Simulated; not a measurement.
# MnBr2 with antiparallel moments: spectral function in the small cell's zone, part 2 of 2

Wanted: the spectral function A(k,E) of MnBr2 with antiparallel moments along the parent's path.

DFT, LDA, plane-wave PAW, default files, scalar-relativistic.

So far: The starting structure; Unfolding onto the small cell.

The database entry behind the starting cell has ideal inner coordinates that were not refined, so it need not match the best structure at ambient conditions.

**2. Unfolding onto the small cell (continued)**

This run's widths, added to any smearing of the DOS itself: Gaussian 0.15 eV, Lorentzian 0.1 eV plus 0.08 an eV of depth. The intensity by binding energy, zero at the valence-band maximum; values in % of the maximum within 13 eV:

| binding energy (eV) | 21.2 eV | 40.8 eV | 1253.6 eV | 1486.7 eV | 5950 eV |
| --- | --- | --- | --- | --- | --- |
| -1 | 1.54 | 1.19 | 1.65 | 1.63 | 1.66 |
| 0 | 33.9 | 30.1 | 33.8 | 32.8 | 29.5 |
| 1 | 14.7 | 12.5 | 14.7 | 14.4 | 13.2 |
| 2 | 81.7 | 69.6 | 81.6 | 79.4 | 71.9 |
| 3 | 82.9 | 45.1 | 83.3 | 83.1 | 83.0 |
| 4 | 62.0 | 24.8 | 63.8 | 64.6 | 68.6 |
| 5 | 19.7 | 6.42 | 21.3 | 21.7 | 24.5 |
| 6 | 3.05 | 1.30 | 3.51 | 3.57 | 4.23 |
| 7 | 1.34 | 0.644 | 1.80 | 1.85 | 2.48 |
| 8 | 0.776 | 0.407 | 1.35 | 1.41 | 2.18 |
| 9 | 0.512 | 0.296 | 1.30 | 1.37 | 2.42 |
| 10 | 0.365 | 0.243 | 1.52 | 1.62 | 3.17 |
| 11 | 0.274 | 0.233 | 2.15 | 2.31 | 4.82 |
| 12 | - | 0.282 | 3.77 | 4.07 | 8.85 |
| 13 | - | 0.520 | 9.12 | 9.88 | 21.9 |
| 14 | - | 1.82 | 36.3 | 39.3 | 87.8 |
| 15 | - | 1.83 | 39.1 | 42.4 | 94.7 |
| 16 | - | 0.505 | 10.0 | 10.9 | 24.2 |

Maxima picked by a test of local sharpness, so broad peaks and shoulders can be missing; peaks within 0.45 eV of a curve's cut are left out. Valence peaks, by row:

| photon energy (eV) | binding energy (eV) | height (% of the maximum within 13 eV) | main shell | its share (%) |
| --- | --- | --- | --- | --- |
| 21.2 | 4.118 | 63.31 | Br 4p | 91.81 |
| 21.2 | 3.218 | 83.84 | Br 4p | 82.58 |
| 21.2 | 2.368 | 100 | Br 4p | 86.14 |
| 21.2 | 1.818 | 81.54 | Br 4p | 62.21 |
| 21.2 | 0.2177 | 62.33 | Br 4p | 71.02 |
| 40.8 | 3.318 | 53.55 | Mn 3d | 81.98 |
| 40.8 | 1.718 | 100 | Mn 3d | 93.09 |
| 40.8 | 0.2177 | 58.06 | Mn 3d | 89.08 |
| 1254 | 14.52 | 55.67 | Br 4s | 97.87 |
| 1254 | 4.118 | 65.57 | Br 4p | 87.99 |
| 1254 | 3.218 | 84.3 | Br 4p | 81.52 |
| 1254 | 2.368 | 100 | Br 4p | 85.5 |
| 1254 | 1.818 | 81.13 | Br 4p | 62.06 |
| 1254 | 0.2177 | 62.32 | Br 4p | 70.51 |
| 1487 | 14.52 | 60.42 | Br 4s | 98.06 |
| 1487 | 4.118 | 66.55 | Br 4p | 89.32 |
| 1487 | 3.168 | 83.76 | Br 4p | 85.24 |
| 1487 | 2.368 | 100 | Br 4p | 88.09 |
| 1487 | 0.2177 | 60.24 | Br 4p | 75.15 |
| 5950 | 14.52 | 135 | Br 4s | 98.91 |
| 5950 | 4.168 | 72.01 | Br 4p | 89.84 |
| 5950 | 2.368 | 100 | Br 4p | 96.08 |
| 5950 | 1.518 | 59.12 | Br 4p | 92.52 |
| 5950 | 0.2177 | 53.44 | Br 4p | 92.39 |

Shapes are the site's partial DOS without matrix elements, which overweights lines from ligand s bands. The intensity by emission energy less the core level's binding energy, zero at the valence-band maximum; read off at these points; values in % of the unpolarised maximum:

| emission energy less the core level's binding energy (eV) | Br K-beta valence | Br K-beta valence, E along x | Br K-beta valence, E along y | Br K-beta valence, E along z | Br L3-N1 | Mn L-alpha |
| --- | --- | --- | --- | --- | --- | --- |
| -16.50 | 1.63 | 1.61 | 1.61 | 1.69 | 28.8 | 0.271 |
| -16.00 | 1.78 | 1.75 | 1.75 | 1.86 | 43.4 | 0.379 |
| -15.50 | 1.95 | 1.91 | 1.91 | 2.04 | 65.2 | 0.589 |
| -15.00 | 2.13 | 2.08 | 2.08 | 2.24 | 89.3 | 0.937 |
| -14.50 | 2.31 | 2.26 | 2.26 | 2.42 | 99.9 | 1.20 |
| -14.00 | 2.49 | 2.44 | 2.44 | 2.59 | 86.7 | 1.05 |
| -13.50 | 2.69 | 2.65 | 2.65 | 2.77 | 61.9 | 0.716 |
| -13.00 | 2.91 | 2.88 | 2.89 | 2.97 | 40.8 | 0.500 |
| -12.50 | 3.19 | 3.17 | 3.17 | 3.22 | 27.2 | 0.406 |
| -12.00 | 3.52 | 3.51 | 3.51 | 3.53 | 18.9 | 0.374 |
| -11.50 | 3.92 | 3.92 | 3.92 | 3.92 | 13.7 | 0.372 |
| -11.00 | 4.41 | 4.42 | 4.42 | 4.40 | 10.4 | 0.389 |
| -10.50 | 5.02 | 5.03 | 5.03 | 4.98 | 8.13 | 0.421 |
| -10.00 | 5.76 | 5.78 | 5.78 | 5.71 | 6.53 | 0.467 |
| -9.50 | 6.68 | 6.72 | 6.72 | 6.61 | 5.36 | 0.528 |
| -9.00 | 7.86 | 7.91 | 7.91 | 7.77 | 4.49 | 0.609 |
| -8.50 | 9.38 | 9.45 | 9.45 | 9.25 | 3.84 | 0.716 |
| -8.00 | 11.4 | 11.5 | 11.5 | 11.2 | 3.33 | 0.861 |
| -7.50 | 14.1 | 14.3 | 14.3 | 13.9 | 2.95 | 1.06 |
| -7.00 | 18.0 | 18.1 | 18.1 | 17.6 | 2.68 | 1.36 |
| -6.50 | 23.4 | 23.7 | 23.7 | 22.9 | 2.53 | 1.82 |
| -6.00 | 31.3 | 31.6 | 31.6 | 30.5 | 2.54 | 2.67 |
| -5.50 | 42.2 | 42.7 | 42.7 | 41.2 | 2.84 | 4.57 |
| -5.00 | 56.0 | 56.6 | 56.7 | 54.6 | 3.48 | 9.14 |
| -4.50 | 70.9 | 71.7 | 71.7 | 69.1 | 4.06 | 17.9 |
| -4.00 | 84.2 | 85.2 | 85.2 | 82.2 | 4.03 | 32.7 |
| -3.50 | 94.2 | 95.1 | 95.0 | 92.5 | 3.57 | 52.0 |
| -3.00 | 99.5 | 99.8 | 99.7 | 99.0 | 3.12 | 61.0 |
| -2.89 | 99.9 | 100.0 | 100.0 | 99.8 | 3.02 | 62.0 |
| -2.79 | 100.0 | 99.9 | 99.9 | 100 | 2.94 | 63.2 |
| -2.69 | 99.8 | 99.5 | 99.5 | 100 | 2.87 | 64.9 |
| -2.50 | 98.7 | 98.0 | 98.1 | 100 | 2.72 | 70.4 |
| -2.00 | 91.3 | 89.8 | 89.9 | 94.2 | 2.34 | 94.9 |
| -1.50 | 79.2 | 77.5 | 77.6 | 82.5 | 1.96 | 89.4 |
| -1.00 | 66.0 | 64.6 | 64.6 | 68.8 | 1.73 | 51.1 |
| -0.50 | 54.0 | 53.1 | 52.9 | 55.9 | 1.66 | 47.8 |
| 0.00 | 43.0 | 42.5 | 42.2 | 44.2 | 1.44 | 38.8 |
| 0.50 | 32.9 | 32.6 | 32.4 | 33.6 | 1.08 | 13.8 |
| 1.00 | 24.6 | 24.4 | 24.3 | 25.1 | 0.844 | 4.63 |

Shapes are the site's partial DOS without matrix elements, which overweights lines from ligand s bands. Emission peaks, by row:

| line | energy (eV) | height (%) |
| --- | --- | --- |
| Br K-beta valence | -2.818 | 100 |
| Br K-beta valence, E along x | -2.868 | 99.98 |
| Br K-beta valence, E along y | -2.868 | 99.98 |
| Br K-beta valence, E along z | -2.668 | 100.4 |
| Br L3-N1 | -14.52 | 100 |
| Mn L-alpha | -1.768 | 100 |
| Mn L-alpha | -0.3677 | 48.81 |

Broadened DOS, unweighted empty DOS against E, zero at the valence-band maximum; read off at these points:

E (eV), broadened DOS, unweighted empty DOS (states/eV/cell) and a bar:
```
    -0.94       0.00 
    -0.74       0.00 
    -0.54       0.00 
    -0.24       0.00 
    -0.04       0.00 
     0.16       0.00 
     0.36       0.00 
     0.66       0.00 
     0.86       0.03 
     1.06       0.25 #
     1.26       1.10 ####
     1.56       5.33 ##################
     1.76       8.58 #############################
     1.86       8.90 ##############################
     1.96       8.11 ###########################
     2.16       5.25 ##################
     2.46       5.58 ###################
     2.66       6.40 ######################
     2.86       4.21 ##############
     3.06       1.47 #####
     3.36       0.19 #
     3.56       0.26 #
     3.76       0.55 ##
     3.96       1.03 ###
     4.26       2.11 #######
     4.46       2.67 #########
     4.66       2.74 #########
     4.86       2.65 #########
     5.16       3.09 ##########
     5.36       3.56 ############
     5.56       3.81 #############
```

Recipe: projected DOS times atomic cross section and asymmetry factor (unpolarised light, 45° from the beam), occupied states only, Fermi edge at 77 K, a Lorentzian width of 0.1 eV growing by 0.08 eV per eV of binding energy, and a resolution of 0.15 eV. Curves are cut 10 eV under the photon energy, above any shell that the free atom's threshold puts out of reach, or at the lower edge of the window: 11.2 eV at 21.2 eV, 16.9 eV at 40.8 eV, 16.9 eV at 1253.6 eV, 16.9 eV at 1486.7 eV and 16.9 eV at 5950 eV. A star in tables and legends marks shells that hold the states left over by the projection (0.8 % of the filled ones), a stand-in for orbitals that the files don't project on. Matrix elements of the solid and inelastic losses aren't modelled, nor non-dipole terms, which matter above 3 keV.

Share of each shell in the spectrum's area (%), by photon energy:

| shell | 21.2 eV | 40.8 eV | 1253.6 eV | 1486.7 eV | 5950 eV |
| --- | --- | --- | --- | --- | --- |
| Br 4s | 0.0 | 1.7 | 26.3 | 28.2 | 48.1 |
| Br 4p | 80.8 | 17.0 | 58.9 | 59.9 | 49.3 |
| Mn 3d | 19.1 | 81.1 | 13.7 | 10.8 | 1.2 |

**3. The host crystal**

System of this step: MnBr2. It takes space group P-3m1 (No. 164, trigonal). The conventional cell has a = 3.820 Å, b = 3.820 Å, c = 6.190 Å, α = 90.00°, β = 90.00°, γ = 120.00°. Nearest to Br lie 3 Mn at 2.69 Å. Nearest to Mn lie 6 Br at 2.69 Å. Farther neighbours and most contacts between anions are not listed.

The perfect host is the reference for the supercell.

Contents of input.yaml:

```yaml
crystal:
  lattice:
    - [3.82, 0.0, 0.0]
    - [-1.91, 3.3082170425, 0.0]
    - [0.0, 0.0, 6.19]
  atoms:
    - { symbol: Br, position: [0.6666666667, 0.3333333333, 0.75] }
    - { symbol: Br, position: [0.3333333333, 0.6666666667, 0.25] }
    - { symbol: Mn, position: [0.0, 0.0, 0.0], spin: 4.0 }
magnetization:
  spin_polarized: true
kpoints:
  mp_grid: { grid: [12, 12, 6] }
  band_path:
    path:
      - [0.0, 0.0, 0.0]
      - [0.5, 0.0, 0.0]
      - [0.333333, 0.333333, 0.0]
      - [0.0, 0.0, 0.0]
      - [0.0, 0.0, 0.5]
      - [0.5, 0.0, 0.5]
      - [0.333333, 0.333333, 0.5]
    npoints: 11
scf:
  occupations: { method: fermi_dirac, width: 0.02 }
  n_extra_bands: 12
hamiltonian:
  xc: lda
  pseudopotentials: { kind: paw }
output:
  forces: true
  stress: true
  dos:
    projected: true
    de: 0.05
    e_range: [-30, 12]
    nscf_kmesh: { grid: [12, 12, 6] }
  fatbands: true
```

Started as:

```bash
> dft run input.yaml --threads 2 --pin off --max-ram 6144MiB --backend cpu --events-out ev --progress --plain --runs-dir out
```

Numbers of over 12 decimals in the logs are rounded to 6 here.

Output:

```text
[...]
Crystal: 3 atoms, lattice volume = 78.225 Å³
Basis set: ecut = 420 eV, 1521 PW (Γ)
Bands: 27, of which v1, the nominal top of the filled ones, is band 15 counted from 1 (14 counted from 0)
Symmetry: 12 space group operations
[...]
k-points: 100 of 864
[...]
Starting moments: Σ|m| = 4 μB on 1 of 3 sites
[...]
SCF iter   1: F=—  HF=-9232.222282 eV  |F-HF|=—  |Δ(HF+E_count)|=         —  Δρ=9.34e-2 (↑7.42e-2 ↓9.34e-2)  dr2=3.44e1  dr2_m=1.11e-1  M=3.466 μB ∫|m|=3.471 μB  β_m=0.30  ethr=3.10e-3  ⟨swp⟩=5.9  Hψ=25702  notcnv=0  defer=71
[...]
SCF iter  12: F=-9230.492858 eV  HF=-9230.492858 eV  |F-HF|=2.91e-11  |Δ(HF+E_count)|=   1.60e-9  Δρ=2.16e-7 (↑1.64e-7 ↓2.16e-7)  dr2=1.25e-10  dr2_m=1.53e-12  M=5.000 μB ∫|m|=5.001 μB  ethr=1.58e-11  ⟨swp⟩=9.4  Hψ=30972  notcnv=0
SCF 1 converged in 12 iterations: F = -9230.492858 eV  dr2 = 1.25e-10
[...]
NSCF: frozen V_eff on 67 k-points
[...]
SCF converged after 12 iterations
Magnetization: 5.0000 μB (17.0000 up, 12.0000 down)
Absolute magnetization: 5.0001 μB (∫|ρ↑−ρ↓|, with the PAW one-centre terms)
[...]
Per-site moments (μB) at R_I (Å): [(0.121653, 1.111371), (0.121653, 1.111371), (4.383184, 1.111371)]
Free energy (F): -9230.492858 eV
[...]
Internal energy: -9230.492858 eV  (E = F + TS)
E sigma→0 (E₀):  -9230.492858 eV
Fermi energy:    5.548752 eV
[...]
--- Forces (eV/Å), atoms counted from 1 ---
  atom   1  Br     0.00000000     0.00000000     0.54615574
  atom   2  Br    -0.00000000    -0.00000000    -0.54615574
  atom   3  Mn    -0.00000000     0.00000000     0.00000000
  max |Σ_I F_I| component: 1.85e-17 eV/Å
--- Stress (GPa, compression-positive) ---
       -3.449496       0.000000       0.000000
        0.000000      -3.449496       0.000000
        0.000000       0.000000      -3.691675
  P = ⅓ Tr σ = -3.5302 GPa (-35.302 kbar)
--- Band table (eV; the first three rows and the last of 200) ---
  k-point 0 ↑: bands = [... 11 lower, 3.0022, 3.5051, 3.5051, 3.6399, 4.8818, 4.8818, 7.5197, 9.4157, ... 8 higher]
  k-point 1 ↑: bands = [... 11 lower, 2.9265, 3.3655, 3.4709, 3.4709, 4.9176, 4.9176, 7.8889, 9.4495, ... 8 higher]
  k-point 2 ↑: bands = [... 11 lower, 2.7451, 3.1534, 3.4060, 3.4060, 4.9854, 4.9854, 8.6241, 9.4827, ... 8 higher]
  k-point 99 ↓: bands = [... 11 lower, 2.7891, 6.7407, 6.8383, 6.8383, 7.7166, 7.7166, 11.0593, 11.4585, ... 8 higher]
```

The job ended after 29 s (2 threads of Arm Neoverse V1, shared host; peak memory 0.56 GiB; 55 s of CPU time).

This step gave:

```
free energy                                    : -9230.4929 eV
Fermi energy                                   : 5.549 eV
magnetization                                  : 5.000 μB
absolute magnetization                         : 5.000 μB
site moments                                   : 0.1217, 0.1217, 4.383 μB
symmetry operations                            : 12
pressure                                       : -3.530 GPa
gap on the k-mesh                              : 1.089 eV
share of occupied states in no projected shell : 0.0078 of the occupied states in the window
gap on the path                                : 1.089 eV
least direct gap on the path                   : 1.169 eV
valence top on path                            : 0 eV
```

The electronic bands at the labelled points (eV, zero at the valence-band maximum; # counts the bands kept):

| point | up #8 | up #9 | up #10 | up #11 | down #4 | down #5 | down #6 | down #7 |
| --- | --- | --- | --- | --- | --- | --- | --- | --- |
| Γ | -1.51 | -1.38 | -0.14 | -0.14 | -1.33 | -1.33 | -1.21 | 1.46 |
| 0.45 of the way | -1.69 | -1.61 | -0.38 | -0.16 | -2.45 | -1.78 | -1.59 | 1.32 |
| M | -2.03 | -1.86 | -0.40 | -0.08 | -2.60 | -2.51 | -2.30 | 1.09 |
| 0.45 of the way | -1.95 | -1.75 | -0.51 | -0.49 | -3.00 | -2.60 | -2.54 | 1.39 |
| K | -1.72 | -1.72 | -0.79 | -0.79 | -2.90 | -2.78 | -2.78 | 1.69 |
| 0.45 of the way | -1.80 | -1.43 | -0.67 | -0.22 | -2.71 | -2.22 | -1.87 | 1.52 |
| Γ | -1.51 | -1.38 | -0.14 | -0.14 | -1.33 | -1.33 | -1.21 | 1.46 |
| 0.45 of the way | -1.57 | -1.57 | -0.07 | -0.07 | -1.82 | -1.39 | -1.39 | 1.46 |
| A | -1.64 | -1.64 | 0.00 | 0.00 | -2.29 | -1.47 | -1.47 | 1.45 |
| 0.45 of the way | -1.56 | -1.49 | -0.80 | -0.25 | -2.37 | -2.13 | -1.88 | 1.31 |
| L | -2.03 | -1.88 | -0.33 | -0.26 | -2.52 | -2.27 | -2.21 | 1.10 |
| 0.45 of the way | -1.93 | -1.85 | -0.38 | -0.20 | -2.86 | -2.29 | -2.20 | 1.35 |
| H | -1.85 | -1.85 | -0.24 | -0.24 | -3.35 | -2.23 | -2.23 | 1.72 |

Of the projections kept (Br s, Br p, Mn s, Mn d, not projected), the largest for each band there; the rest of the weight can lie on other orbitals:

| point | up #8 | up #9 | up #10 | up #11 | down #4 | down #5 | down #6 | down #7 |
| --- | --- | --- | --- | --- | --- | --- | --- | --- |
| Γ | Br p 0.99 | Br p 0.99 | Br p 0.61 | Br p 0.61 | Br p 0.99 | Br p 0.99 | Br p 0.99 | Mn d 0.97 |
| M | Mn d 1.00 | Mn d 0.91 | Mn d 0.49 | Br p 0.59 | Br p 0.82 | Br p 0.98 | Br p 0.80 | Mn d 0.88 |
| K | Mn d 0.77 | Mn d 0.77 | Mn d 0.58 | Mn d 0.58 | Br p 0.98 | Br p 0.90 | Br p 0.90 | Mn d 0.95 |
| Γ | Br p 0.99 | Br p 0.99 | Br p 0.61 | Br p 0.61 | Br p 0.99 | Br p 0.99 | Br p 0.99 | Mn d 0.97 |
| A | Br p 0.99 | Br p 0.99 | Br p 0.62 | Br p 0.62 | Br p 0.77 | Br p 0.99 | Br p 0.99 | Mn d 0.97 |
| L | Mn d 1.00 | Mn d 0.92 | Br p 0.55 | Br p 0.50 | Br p 0.83 | Br p 0.98 | Br p 0.97 | Mn d 0.91 |

The spectra weight each projected shell by its atomic cross section (Dirac–Hartree–Slater) and angular factor, for linear light with the analyser at 30° from the polarisation. Broadening, on top of any smearing of the DOS itself: a Gaussian of 0.15 eV and a Lorentzian of 0.1 eV plus 0 times the binding energy (full widths), Fermi edge at 300 K. Curves are cut 10 eV under the photon energy, above any shell that the free atom's threshold puts out of reach, or at the lower edge of the window: 11.2 eV at 21.2 eV, 16.9 eV at 150 eV, 16.9 eV at 900 eV, 16.9 eV at 1486.7 eV and 16.9 eV at 5414.7 eV. Dipole terms alone, which is rough above 3 keV; no background, satellites or final-state effects.

Share of each shell in the spectrum's area (%), by photon energy:

| shell | 21.2 eV | 150 eV | 900 eV | 1486.7 eV | 5414.7 eV |
| --- | --- | --- | --- | --- | --- |
| Br 4s | 0.0 | 10.5 | 27.3 | 33.3 | 55.7 |
| Br 4p | 92.6 | 11.8 | 56.0 | 58.3 | 42.0 |
| Mn 4s | 0.1 | 0.5 | 1.1 | 1.2 | 1.6 |
| Mn 3d | 7.3 | 77.2 | 15.6 | 7.1 | 0.7 |

Cross sections used, in Mb an electron:

| shell | 21.2 eV | 150 eV | 900 eV | 1486.7 eV | 5414.7 eV |
| --- | --- | --- | --- | --- | --- |
| Br 4s | - | 0.046 | 0.0031 | 0.0013 | 9.5e-5 |
| Br 4p | 3.2 | 0.026 | 0.0024 | 8.7e-4 | 3.2e-5 |
| Mn 4s | 0.060 | 0.014 | 7.8e-4 | 3.0e-4 | 1.8e-5 |
| Mn 3d | 1.2 | 0.32 | 0.0017 | 2.8e-4 | 1.6e-6 |

This run is spin-polarised, with a net moment of 5.00 μB a cell.

**4. What came out**

```json
{
 "least gap of the main run, on its meshes and path": "1.40 eV",
 "valence top among the solved points": "0.00 eV, weight 0.50 at (0.75, 0.00, 0.00) of the small cell's zone",
 "conduction bottom among the solved points": "1.40 eV, weight 0.52 at (0.00, 0.00, 0.00) of the small cell's zone",
 "weight of the stored levels near the edges (6 eV each way at most) held by levels of under half a state": "28 %, in 13.5 levels a point",
 "strongest listed peak within 13 eV of the zero, at 1486.7 eV": "2.4 eV binding, mostly Br 4p",
 "strongest listed peak within 13 eV of the zero, at 21.2 eV": "2.4 eV binding, mostly Br 4p",
 "Mn 3d centre of the filled part": "-2.18 eV (5.4 states an atom)"
}
```

In MnBr2 with antiparallel moments, 26 % of the unfolded weight of the stored levels near the edges (6 eV each way at most) lies in levels of weight 0.8 or more, which follow one band of the small cell, and 28 % in levels under 0.5 (counting the strongest levels, 40 or so a point); close or degenerate levels can share a band's weight without a visible splitting, and the cell has a gap of 1.40 eV. At 21.2 eV the valence spectrum has its highest listed peaks within 10.8 eV at 0.2 eV (Br 4p), 1.8 eV (Br 4p), 2.4 eV (Br 4p), 3.2 eV (Br 4p) and 4.1 eV (Br 4p). At 1486.7 eV the valence spectrum has its highest listed peaks within 13 eV at 0.2 eV (Br 4p), 2.4 eV (Br 4p), 3.2 eV (Br 4p) and 4.1 eV (Br 4p). The shell named is the one with most of the intensity, cross sections included, not always the one with most states there. In the main run, from 1486.7 eV towards hard X-rays the Br 4s share grows by 20 points, as its cross section falls more slowly with photon energy than those of the shells it gains on. The state is magnetic, reached from one typed start. Semilocal Kohn–Sham gaps are too small. The cell isn't relaxed at this level (forces up to 0.58 eV/Å). Point labels of the unfolded spectra are those of the small cell's ideal zone; band tables of other cells use their own zones, and a strained cell shifts the points a little. In an ordered cell, fractional weights come from the new period, which folds the small cell's bands onto each other and mixes them.

[Logs are printed without paths, hosts, clocks, repeated set-up lines and the standing remarks that a program may print on its own settings, such as how far it seeks lower states.]

[Hosts, paths, dates, database ids (printed as entryN), source tags and the programs' standing remarks are cut or masked in the printed files.]

[Maps of the electrostatic potential energy from the program leave out the sawtooth potential of an applied field or a dipole correction, so their vacuum need not be flat; work functions include it.]
